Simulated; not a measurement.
**GdP: which magnetic order is lowest**

Wanted: the moments of GdP and the energy of each order that was tried.

Program: an electronic-structure code. Level of theory: PBEsol with U = 6 eV on Gd f; plane-wave spin-polarised DFT, collinear, default PAW files, self-consistent single point. Results are calculated unless marked as measured.

Report form: the programs' logs are mostly left out.

In doubt: couplings from runs with rigid moments are approximate, which bears on exchange couplings and what follows from them.

### 1. Set-up

Symmetry: Fm-3m, No. 225, cubic system. The conventional cell has a = 5.740 Å, b = 5.740 Å, c = 5.740 Å, α = 90.00°, β = 90.00°, γ = 90.00°. Nearest to Gd lie 6 P at 2.87 Å. P has 6 Gd at 2.87 Å nearest. Farther neighbours are not listed.

### 2. Run 1 (ferro +)

A self-consistent run from these starting moments shows which magnetic state they lead to.

All moments start parallel, the simplest order.

Contents of input.yaml:

```yaml
crystal:
  lattice:
    - [0.0, 2.8699375197, 2.8699375197]
    - [2.8699375197, 0.0, 2.8699375197]
    - [2.8699375197, 2.8699375197, 0.0]
  atoms:
    - { symbol: Gd, position: [0.0, 0.0, 0.0], spin: 7.0 }
    - { symbol: P, position: [0.5, 0.5, 0.5] }
magnetization:
  spin_polarized: true
kpoints:
  mp_grid: { grid: [10, 10, 10] }
hamiltonian:
  xc: pbesol
  hubbard: { sites: [{ species: Gd, l: f, u_eff: 6.0 }] }
scf:
  occupations: { method: fermi_dirac, width: 0.1 }
  lower_state_search: "off"
checkpoint:
  write: ground.run
  compress: false
  write_wavefunctions: false
  write_every: 100000
```

On the command line:

```
dft run input.yaml --threads 2 --pin off --max-ram 5120MiB --backend cpu --events-out ev --progress --plain --runs-dir out
```

Run time: 3.6 s. Hardware: 2 threads of Arm Neoverse V2, shared host; peak memory 0.37 GiB.

Site moment by atom:

| atom | site moment (μB) |
| --- | --- |
| Gd1 | 7.01 |
| P2 | -0.10 |

The run ends ferromagnetic, with moments up to 7.01 μB.

### 3. Start 2: antiferro q=(0,1/2,1/2) +−

Wavevectors q are in fractions of the reciprocal vectors of the first cell as typed.

Now an order with opposed moments, at the same cutoff and smearing.

This order needs a doubled cell of 4 atoms.

input.yaml, the sections that differ from step 2:

```yaml
crystal:
  lattice:
    - [0.0, 2.8699375197, 2.8699375197]
    - [5.7398750394, 0.0, 5.7398750394]
    - [5.7398750394, 2.8699375197, 2.8699375197]
  atoms:
    - { symbol: Gd, position: [0.0, 0.0, 0.0], spin: 7.0 }
    - { symbol: Gd, position: [0.0, 0.5, 0.0], spin: -7.0 }
    - { symbol: P, position: [0.5, 0.0, 0.5] }
    - { symbol: P, position: [0.5, 0.5, 0.5] }
kpoints:
  mp_grid: { grid: [10, 5, 10] }
# magnetization, hamiltonian, scf, checkpoint: as in step 2
```

Run time: 12 s. Hardware: 2 threads; peak memory 0.63 GiB; 23 s of CPU time.

Site moment by atom:

```csv
atom,site moment (μB)
Gd1,7.02
Gd2,-7.02
P3,0.04
P4,-0.04
```

The run ends antiferromagnetic, with moments up to 7.02 μB.

### 4. Order 3, typed as antiferro q=(0,0,1/2) +−

The cell is doubled to 4 atoms to hold this order.

This run holds the same structure in another cell (b 8.117 → 4.059 Å, c 7.030 → 8.117 Å, α 30.0 → 60.0°, β 54.7 → 60.0°).

input.yaml, the sections that differ from step 3:

```yaml
crystal:
  lattice:
    - [0.0, 2.8699375197, 2.8699375197]
    - [2.8699375197, 0.0, 2.8699375197]
    - [5.7398750394, 5.7398750394, 0.0]
  atoms:
    - { symbol: Gd, position: [0.0, 0.0, 0.0], spin: 7.0 }
    - { symbol: Gd, position: [0.0, 0.0, 0.5], spin: -7.0 }
    - { symbol: P, position: [0.5, 0.5, 0.25] }
    - { symbol: P, position: [0.5, 0.5, 0.75] }
kpoints:
  mp_grid: { grid: [10, 10, 5] }
# magnetization, hamiltonian, scf, checkpoint: as in step 3
```

Elapsed: 7.1 s, on 2 threads; peak memory 0.62 GiB.

Site moment by atom:

```
atom  site moment (μB)
 Gd1              7.03
 Gd2             -7.03
  P3              0.00
  P4              0.00
```

The run ends antiferromagnetic, with moments up to 7.03 μB, 1.77 meV an atom below the first run in free energy.

### 5. Energies of the orders

Lowest of the starts tried; no proof of the ground state. Ranking, by row:

```csv
typed order,final state,order kept,energy over the lowest (meV an atom),energy (meV a magnetic atom),largest moment (μB),net moment (μB a cell),atoms
"antiferro q=(0,0,1/2) +-",antiferromagnetic,yes,0,0,7.026,0,4
"antiferro q=(0,1/2,1/2) +-",antiferromagnetic,yes,1.737,3.473,7.015,0,4
ferro +,ferromagnetic,yes,1.774,3.549,7.009,7.001,2
```

### 6. Against a Heisenberg model

Couplings from a run on the lowest state (rigid moments), the nearest shells, then any above a tenth of the largest J:

```csv
pair,distance (Å),mean J (meV),range within the shell (meV)
Gd–Gd,4.06,0.00158,0.030
Gd–Gd,5.74,-0.352,0
Gd–Gd,7.03,-0.0216,0
Gd–Gd,8.12,0.0152,0
Gd–Gd,9.08,-0.0136,0
Gd–Gd,9.94,0.00168,0
```

With E = −Σ J e·e over ordered pairs, summed pair by pair out to 10.74 Å, the orders cost (meV a magnetic atom):

```csv
typed order,self-consistent,from the couplings
"antiferro q=(0,0,1/2) +-",0.0,0.0
"antiferro q=(0,1/2,1/2) +-",3.5,4.0
ferro +,3.5,5.4
```

### 7. Summary of results

```
lowest state found                : antiferromagnetic (typed antiferro q=(0,0,1/2) +−)
largest site moment in that state : 7.03 μB
net moment a cell in that state   : 0 μB
next state                        : antiferromagnetic, 3.47 meV a magnetic atom higher
```

Of the runs that finished, the antiferromagnetic state from the start «antiferro q=(0,0,1/2) +−» lies lowest, with moments up to 7.03 μB, 3.5 meV a magnetic atom below the next, another antiferromagnetic state. The moments on Gd change by no more than 1 % between the orders, so they keep their size. The couplings rank the orders as the self-consistent runs do; the largest miss is 1.80 meV, on an order at 3.55 meV.

Caveats: Only free energies at a smearing of 0.1 eV are compared; with states at the Fermi level the differences shift at zero width. Only 3 distinct end states were reached, which is no proof of the ground state: further patterns and wavevectors are not in the ranking. The cell is a computed entry of a database, at its computed volume; whether it is the phase that this substance takes at low temperature was not checked, so the results belong to this structure alone. The program's own search for lower states was off in the run that this rests on. The 4f shell is half filled, so it carries no orbital moment to first order.

[Logs and program files are shortened in this print: banners, set-up blocks, solver, clock and traceback lines can be left out without a mark of their own.]

[Logs are printed without paths, hosts, clocks, repeated set-up lines and the standing remarks that a program may print on its own settings, such as how far it seeks lower states.]

[Hosts, paths, dates, database ids (printed as entryN), source tags and the programs' standing remarks are cut or masked in the printed files.]

[Where a cell is said to come from a database of computed structures, the database is the Materials Project.]
